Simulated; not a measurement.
**Cd_Ca in CaC2 (C2/m), charge 0**

One charge state (0) of a substitutional impurity in CaC2 (C2/m), run in a cell of 54 host atoms with 1 Ca taken out and 1 Cd put in.

Method: plane-wave PAW DFT, PBEsol; relaxation and single points of a defect supercell.

## (1) Set-up

The cell holds 54 atoms: 17 Ca, 36 C and 1 Cd. Its edges and angles: a = 12.025 Å, b = 12.025 Å, c = 7.345 Å, α = 104.8°, β = 104.8°, γ = 56.2°. It derives from CaC2 (space group C2/m). Nearest the centre at fractional (0.400, 0.400, 0.247): Cd26 at 0.00 Å, C29 at 2.54 Å, C10 at 2.58 Å, C22 at 2.58 Å, C23 at 2.68 Å, C11 at 2.68 Å, C27 at 2.71 Å, C4 at 2.73 Å.

Coordinates:

```xyz
54
Lattice="10.6062 -5.6665 0.0046 10.6062 5.6665 0.0046 -2.1349 0.0000 7.0281" Properties=species:S:1:pos:R:3 pbc="T T T"
Ca    4.0432    0.0000    5.2973
Ca    0.8927    0.0000    1.7339
C    -0.6396    0.0000    3.9738
C     5.5755    0.0000    3.0574
C     3.0621    0.0000    0.4159
C     1.8738    0.0000    6.6153
Ca    7.5786    1.8888    5.2988
Ca    4.4281    1.8888    1.7354
C     2.8958    1.8888    3.9754
C     9.1109    1.8888    3.0589
C     6.5975    1.8888    0.4174
C     5.4092    1.8888    6.6168
Ca   11.1140    3.7777    5.3004
Ca    7.9635    3.7777    1.7369
C     6.4312    3.7777    3.9769
C    12.6463    3.7777    3.0604
C    10.1329    3.7777    0.4190
C     8.9446    3.7777    6.6183
Ca    7.5786   -1.8888    5.2988
Ca    4.4281   -1.8888    1.7354
C     2.8958   -1.8888    3.9754
C     9.1109   -1.8888    3.0589
C     6.5975   -1.8888    0.4174
C     5.4092   -1.8888    6.6168
Ca   11.1140    0.0000    5.3004
Cd    7.9635    0.0000    1.7369
C     6.4312    0.0000    3.9769
C    12.6463    0.0000    3.0604
C    10.1329    0.0000    0.4190
C     8.9446    0.0000    6.6183
Ca   14.6494    1.8888    5.3019
Ca   11.4989    1.8888    1.7385
C     9.9666    1.8888    3.9784
C    16.1817    1.8888    3.0619
C    13.6683    1.8888    0.4205
C    12.4800    1.8888    6.6199
Ca   11.1140   -3.7777    5.3004
Ca    7.9635   -3.7777    1.7369
C     6.4312   -3.7777    3.9769
C    12.6463   -3.7777    3.0604
C    10.1329   -3.7777    0.4190
C     8.9446   -3.7777    6.6183
Ca   14.6494   -1.8888    5.3019
Ca   11.4989   -1.8888    1.7385
C     9.9666   -1.8888    3.9784
C    16.1817   -1.8888    3.0619
C    13.6683   -1.8888    0.4205
C    12.4800   -1.8888    6.6199
Ca   18.1848    0.0000    5.3034
Ca   15.0343    0.0000    1.7400
C    13.5020    0.0000    3.9800
C    19.7171    0.0000    3.0635
C    17.2037    0.0000    0.4220
C    16.0154    0.0000    6.6214
```

Screening for the image-charge correction: ε∞ = principal values (3.70, 4.21, 4.34), ε0 = principal values (8.41, 9.15, 10.14), computed on the host (DFPT, PBEsol).

The cell's shortest repeat is 7.3 Å.

## (2) Relaxing the atoms, PBEsol

The atoms start from small random displacements, which break the site symmetry. Forces are taken at one point at (¼, ¼, ¼).

The input, q0.relax/input.yaml:

```yaml
crystal:
  lattice:
    - [3.53540421, -1.88882789, 0.00153113]
    - [3.53540421, 1.88882789, 0.00153113]
    - [-2.13491246, 0.0, 7.02812806]
  atoms:
    - { symbol: Ca, position: [0.79928755, 0.79928755, 0.75338206] }
    - { symbol: Ca, position: [0.20071245, 0.20071245, 0.24661794] }
    - { symbol: C, position: [0.08025502, 0.08025502, 0.56538377] }
    - { symbol: C, position: [0.91974498, 0.91974498, 0.43461623] }
    - { symbol: C, position: [0.45087502, 0.45087502, 0.05898271] }
    - { symbol: C, position: [0.54912498, 0.54912498, 0.94101729] }
  supercell: [3, 3, 1]
  defects: [{ substitution: { at: 25, symbol: Cd } }]
basis:
  ecutwfc: 420
  xc_grid: 2
hamiltonian:
  xc: pbesol
kpoints:
  mp_grid: { grid: [1, 1, 1], shift: [0.25, 0.25, 0.25] }
scf:
  occupations: { method: fixed }
  max_iter: 80
output:
  forces: true
  charged_corrections:
    epsilon: [[4.32, 0.0, -0.05], [0.0, 3.7, 0.0], [-0.05, 0.0, 4.23]]
    static_epsilon: [[8.89, 0.0, 0.78], [0.0, 9.15, 0.0], [0.78, 0.0, 9.66]]
relax:
  f_tol: 0.03
  max_steps: 80
  random_displacement: { seed: 490 }
checkpoint:
  write: "../q0.relax.run"
  compress: false
  write_wavefunctions: true
  write_every: 100000
```

Started as:

```
dft run input.yaml --threads 4 --pin off --max-ram 6594MiB --backend cpu --events-out ev --progress --plain --runs-dir out
```

Numbers of over 12 decimals in the logs are rounded to 6 here.

What it wrote:

```text
[... repeated set-up lines and file paths are left out, and long positions are rounded to six places ...]
Engine: dft, aarch64-unknown-linux-gnu
Pseudopotentials: kind: paw
Pseudopotential: Ca, paw, valence charge 10, recommended cutoff 420 eV (normal), Ca.paw
Pseudopotential: C, paw, valence charge 4, recommended cutoff 420 eV (normal), C.paw
Pseudopotential: Cd, paw, valence charge 20, recommended cutoff 420 eV (normal), Cd.paw
Functional definition: PBEsol
  exchange = pbesol_x
  correlation = pbesol_c
Crystal: 54 atoms, lattice volume = 844.891 Å³
Basis set: ecut = 420 eV, 16489 PW (Γ), exchange–correlation on 162×162×100 points (8 copies of the dense FFT grid, shifted against one another)
Bands: 221, of which v1, the nominal top of the filled ones, is band 167 counted from 1 (166 counted from 0)
Symmetry: 1 space group operations
k-points: 1
Non-local potential: Ca, projectors of the file, l = 0: 3, l = 1: 2, l = 2: 2
Non-local potential: C, projectors of the file, l = 0: 2, l = 1: 2, l = 2: 1
Non-local potential: Cd, projectors of the file, l = 0: 3, l = 1: 2, l = 2: 2, l = 3: 1
PAW form: soft (Blöchl's): semilocal exchange-correlation on the pseudo side does not see the compensation charge
PAW frozen core: Ca, regenerated for the run's functional, and the local potential with it (the file was generated under x = pbe(κ = 0.804, μ = 0.219515), c = pbe(β = 0.066725))
PAW frozen core: C, regenerated for the run's functional, and the local potential with it (the file was generated under x = pbe(κ = 0.804, μ = 0.219515), c = pbe(β = 0.066725))
PAW frozen core: Cd, regenerated for the run's functional, and the local potential with it (the file was generated under x = pbe(κ = 0.804, μ = 0.219515), c = pbe(β = 0.066725))
PAW one-centre angular grid: Ca, 110 points (default); XC on 64 Gauss nodes
PAW one-centre angular grid: C, 110 points (default); XC on 64 Gauss nodes
PAW one-centre angular grid: Cd, 590 points (default); XC on 64 Gauss nodes
Initial density: superposition of atomic densities (neutral atoms: chi_scale 0, normalization atom), corrected by the library's trained network
Initial wavefunctions: pseudopotential atomic-orbital guess
Functional: x = pbesol(κ = 0.804, μ = 0.123457), c = pbesol(β = 0.046)
SCF iter   1: F=—  HF=-47546.693407 eV  |F-HF|=—  |Δ(HF+E_count)|=         —  Δρ=6.51e-3  dr2=4.18e-1  ethr=1.77e-3  ⟨swp⟩=5.0  Hψ=652  notcnv=0  defer=50
preconditioner: auto → Resta (q_TF=auto, 2.337 Å⁻¹)  ε∞=3.2  [insulator: Δε(μ)=2.322 eV  Ē_g=14.661 eV  n_scr=186 (ndim 8)  ℏωp=21.8 eV  f_vac=0.000  ε∞_Penn≈3.2]
SCF iter   2: F=—  HF=-47546.592261 eV  |F-HF|=—  |Δ(HF+E_count)|=   1.01e-1  Δρ=2.54e-3  dr2=6.00e-2  ethr=1.25e-4  ⟨swp⟩=2.0  Hψ=285  notcnv=0  defer=52
SCF iter   3: F=—  HF=-47546.588708 eV  |F-HF|=—  |Δ(HF+E_count)|=   3.55e-3  Δρ=7.39e-4  dr2=6.01e-3  ethr=1.80e-5  ⟨swp⟩=2.0  Hψ=264  notcnv=0  defer=52
SCF iter   4: F=—  HF=-47546.590553 eV  |F-HF|=—  |Δ(HF+E_count)|=   1.85e-3  Δρ=5.00e-4  dr2=3.64e-3  ethr=1.80e-6  ⟨swp⟩=2.0  Hψ=269  notcnv=0  defer=52
SCF iter   5: F=—  HF=-47546.590285 eV  |F-HF|=—  |Δ(HF+E_count)|=   2.68e-4  Δρ=1.35e-4  dr2=2.15e-4  ethr=1.09e-6  ⟨swp⟩=2.0  Hψ=257  notcnv=0  defer=52
SCF iter   6: F=—  HF=-47546.590329 eV  |F-HF|=—  |Δ(HF+E_count)|=   4.44e-5  Δρ=8.57e-5  dr2=9.74e-5  ethr=6.45e-8  ⟨swp⟩=2.0  Hψ=265  notcnv=0  defer=52
SCF iter   7: F=-47546.590327 eV  HF=-47546.590326 eV  |F-HF|=3.94e-7  |Δ(HF+E_count)|=   2.69e-6  Δρ=2.51e-5  dr2=5.70e-6  ethr=6.74e-9  ⟨swp⟩=3.0  Hψ=687  notcnv=0
SCF 1 converged in 7 iterations: F = -47546.590327 eV  dr2 = 5.70e-6
  greatest PAW one-centre occupation: 1.000 electrons in one spin orbital (limit 2), on the Cd atom at site 25 (counted from 0), in its partial waves of l = 0
relax step   1: F+E_penalty+E_count = -47546.59032673 eV  Δ(F+E_penalty+E_count) = +0.000e0 eV  max|allowed force component| = 9.752e0 eV/Å  Δτ_max = 0.0000 Å  (7 SCF iters, dr2 threshold 2.25e-5 eV, accepted)
[... the SCF cycles and remarks between the steps are left out from here to the last step ...]
relax step   2: F+E_penalty+E_count = -47550.58581272 eV  Δ(F+E_penalty+E_count) = -3.995e0 eV  max|allowed force component| = 1.635e0 eV/Å  Δτ_max = 0.1978 Å  (7 SCF iters, dr2 threshold 1.00e-4 eV, accepted)
relax step   3: F+E_penalty+E_count = -47550.94533200 eV  Δ(F+E_penalty+E_count) = -3.595e-1 eV  max|allowed force component| = 4.024e-1 eV/Å  Δτ_max = 0.2000 Å  (7 SCF iters, dr2 threshold 1.00e-4 eV, accepted)
relax step   4: F+E_penalty+E_count = -47551.04477673 eV  Δ(F+E_penalty+E_count) = -9.944e-2 eV  max|allowed force component| = 5.376e-1 eV/Å  Δτ_max = 0.1084 Å  (7 SCF iters, dr2 threshold 1.01e-5 eV, accepted)
relax step   5: F+E_penalty+E_count = -47551.06318457 eV  Δ(F+E_penalty+E_count) = -1.841e-2 eV  max|allowed force component| = 1.466e-1 eV/Å  Δτ_max = 0.0214 Å  (5 SCF iters, dr2 threshold 1.81e-5 eV, accepted)
relax step   6: F+E_penalty+E_count = -47551.06985105 eV  Δ(F+E_penalty+E_count) = -6.666e-3 eV  max|allowed force component| = 7.122e-2 eV/Å  Δτ_max = 0.0292 Å  (6 SCF iters, dr2 threshold 1.60e-6 eV, accepted)
relax step   7: F+E_penalty+E_count = -47551.07194615 eV  Δ(F+E_penalty+E_count) = -2.095e-3 eV  max|allowed force component| = 5.252e-2 eV/Å  Δτ_max = 0.0177 Å  (7 SCF iters, accepted)
SCF iter   1: F=—  HF=-47551.077583 eV  |F-HF|=—  |Δ(HF+E_count)|=         —  Δρ=2.09e-3  dr2=1.84e-2  ethr=5.33e-5  ⟨swp⟩=5.0  Hψ=379  notcnv=0  defer=52
SCF iter   2: F=—  HF=-47551.073224 eV  |F-HF|=—  |Δ(HF+E_count)|=   4.36e-3  Δρ=9.81e-4  dr2=3.73e-3  ethr=5.51e-6  ⟨swp⟩=2.0  Hψ=325  notcnv=0  defer=52
SCF iter   3: F=—  HF=-47551.072652 eV  |F-HF|=—  |Δ(HF+E_count)|=   5.72e-4  Δρ=3.41e-4  dr2=1.02e-3  ethr=1.12e-6  ⟨swp⟩=2.0  Hψ=267  notcnv=0  defer=52
SCF iter   4: F=—  HF=-47551.072458 eV  |F-HF|=—  |Δ(HF+E_count)|=   1.94e-4  Δρ=7.45e-5  dr2=2.72e-5  ethr=3.06e-7  ⟨swp⟩=2.0  Hψ=267  notcnv=0  defer=52
SCF iter   5: F=—  HF=-47551.073365 eV  |F-HF|=—  |Δ(HF+E_count)|=   9.07e-4  Δρ=2.48e-5  dr2=7.32e-6  ethr=8.15e-9  ⟨swp⟩=2.0  Hψ=317  notcnv=0  defer=49
SCF iter   6: F=—  HF=-47551.073364 eV  |F-HF|=—  |Δ(HF+E_count)|=   8.08e-7  Δρ=9.50e-6  dr2=8.39e-7  ethr=2.19e-9  ⟨swp⟩=2.0  Hψ=267  notcnv=0  defer=49
SCF iter   7: F=-47551.073364 eV  HF=-47551.073364 eV  |F-HF|=2.58e-9  |Δ(HF+E_count)|=   1.44e-8  Δρ=3.29e-6  dr2=8.92e-8  ethr=2.99e-11  ⟨swp⟩=3.0  Hψ=873  notcnv=0
SCF 8 converged in 7 iterations: F = -47551.073364 eV  dr2 = 8.92e-8
relax step   8: F+E_penalty+E_count = -47551.07336428 eV  Δ(F+E_penalty+E_count) = -1.418e-3 eV  max|allowed force component| = 1.494e-2 eV/Å  Δτ_max = 0.0212 Å  (7 SCF iters, accepted)
NSCF: frozen V_eff on 1 k-points
the band table was solved once a step of the walk had ended and its energy, with any forces and stress, was formed, with the checks that follow a solve (1114 applications of the Hamiltonian). They found nothing against the state; [...]
SCF converged after 7 iterations
Free energy (F): -47551.073364 eV
Harris-Foulkes:  -47551.073364 eV  (|F-HF|=2.58e-9)
Internal energy: -47551.073364 eV  (E = F + TS)
E sigma→0 (E₀):  -47551.073364 eV
Fermi energy:    4.754991 eV
--- Per-component energies (eV) ---
  E_band       = -3035.548392
  E_kinetic    = 8335.188303
  E_local      = -20846.920642  (includes V_loc(G=0)·N_el)
  E_nonlocal   = 2148.400381
  E_hartree    = 7201.251673
  E_xc         = -4168.456251
  E_vxc        = -5206.133955  (∫ρ·V_xc dr)
  E_paw        = -21658.835430  (= ΣΔE_a)
  E_vpaw       = -1868.583333  (= ΣTr[D̂ρ^β])
  E_aug_tail   = 0.000157  (compensation charges beyond the density's cutoff)
  E_ewald      = -18564.822636
  E_core_change = 3.121081  (= ΣΔE_core)
  E_smearing   = -0.000000  (= −TS)
  E_closure    = -0.000000  (closes the sum)
  Σ components = -47551.073364   (vs F -47551.073364, Δ=0.00e0)
--- Forces (eV/Å), atoms counted from 1 ---
  atom   1  Ca    -0.00018715    -0.00096512    -0.00089072
  atom   2  Ca     0.00107467     0.00037050     0.00095033
  [... 1 atom left out ...]
  atom   4  C      0.00168071    -0.00034421    -0.00028834
  [... 5 atoms left out ...]
  atom  10  C      0.00328525    -0.00200816     0.00853746
  atom  11  C     -0.00185934     0.00273727    -0.00234813
  atom  12  C     -0.00089831     0.00097392     0.00232228
  [... 9 atoms left out ...]
  atom  22  C      0.00192978     0.00344811     0.00512658
  atom  23  C     -0.00249606    -0.00312643    -0.00178530
  atom  24  C      0.00055816     0.00018769     0.00350746
  [... 1 atom left out ...]
  atom  26  Cd     0.00891515    -0.00113454    -0.01493606
  atom  27  C      0.00134077     0.00115008     0.00186310
  [... 1 atom left out ...]
  atom  29  C     -0.00697379    -0.00154717     0.00406211
  [... 25 atoms left out ...]
  max |Σ_I F_I| component: 1.15e-4 eV/Å
--- Band table (eV) ---
  k-point 0: bands = ["-95.6106", "-56.7473", "-56.7016", "-56.6977", [... 213 left out ...] "11.4324", "11.4964", "11.5611", "11.5676"]
--- Relaxed structure (8 steps of the walk, 8 accepted, 0 SCFs on fresh bases) ---
  F+E_penalty+E_count = -47551.07336428 eV   max|allowed force component| = 1.494e-2 eV/Å
  atoms:
    - { symbol: Ca, position: [0.267062, 0.267872, 0.758368] }
    - { symbol: Ca, position: [0.066537, 0.067407, 0.246548] }
    [... 1 atom left out ...]
    - { symbol: C, position: [0.305265, 0.306452, 0.437729] }
    [... 5 atoms left out ...]
    - { symbol: C, position: [0.320364, 0.622971, 0.432433] }
    - { symbol: C, position: [0.155751, 0.481632, 0.064309] }
    - { symbol: C, position: [0.179339, 0.518754, 0.940629] }
    [... 9 atoms left out ...]
    - { symbol: C, position: [0.622407, 0.321055, 0.432616] }
    - { symbol: C, position: [0.480694, 0.156944, 0.064564] }
    - { symbol: C, position: [0.518080, 0.179951, 0.940553] }
    [... 1 atom left out ...]
    - { symbol: Cd, position: [0.409875, 0.410500, 0.244959] }
    - { symbol: C, position: [0.358989, 0.359444, 0.569205] }
    [... 1 atom left out ...]
    - { symbol: C, position: [0.480000, 0.480809, 0.053844] }
    [... 25 atoms left out ...]
```

Elapsed: 50 s, on 4 threads of Arm Neoverse V2, shared host; peak memory 1.4 GiB; 3.2 min of CPU time.

The steps of the relaxation:

| step | energy less that of the first step (eV) | largest force component (eV/Å) |
| --- | --- | --- |
| 1 | 0.0000 | 9.7518 |
| 2 | -3.9955 | 1.6353 |
| 3 | -4.3550 | 0.4024 |
| 4 | -4.4545 | 0.5376 |
| 5 | -4.4729 | 0.1466 |
| 6 | -4.4795 | 0.0712 |
| 7 | -4.4816 | 0.0525 |
| 8 | -4.4830 | 0.0149 |

The atoms that moved most (Å, from the sites as typed, ahead of the random displacement, the mean shift of all atoms taken out):

| atom | dx | dy | dz | length |
| --- | --- | --- | --- | --- |
| Cd26 | 0.217 | -0.001 | -0.009 | 0.218 |
| C10 | -0.026 | -0.179 | -0.012 | 0.181 |
| C22 | -0.025 | 0.177 | -0.011 | 0.179 |
| C33 | -0.040 | 0.060 | -0.030 | 0.079 |
| C45 | -0.040 | -0.060 | -0.028 | 0.077 |
| C23 | 0.030 | 0.050 | 0.042 | 0.072 |
| C11 | 0.028 | -0.047 | 0.040 | 0.068 |
| C29 | -0.055 | 0.000 | -0.033 | 0.064 |

The largest force component ends at 0.0149 eV/Å, within the tolerance of 0.03 eV/Å. The energy fell by 4.48 eV, counted from the randomly displaced start.

Neighbours of Cd26 at the end:

| atom | distance (Å) |
| --- | --- |
| C29 | 2.324 |
| C10 | 2.342 |
| C22 | 2.343 |
| C23 | 2.720 |
| C11 | 2.726 |
| C27 | 2.887 |
| C12 | 2.946 |
| C24 | 2.947 |
| C4 | 2.953 |

(Continued in part 2 of 2.)

[Logs are printed without paths, hosts, clocks, repeated set-up lines and the standing remarks that a program may print on its own settings, such as how far it seeks lower states.]

[Hosts, paths, dates, database ids (printed as entryN), source tags and the programs' standing remarks are cut or masked in the printed files.]

[A defect's name tells the site on which it was built; relaxed atoms can leave that site.]

[For some hosts the program warned that the k-mesh of the response run may be too coarse for force constants and the static dielectric constant; such warnings are not shown here.]
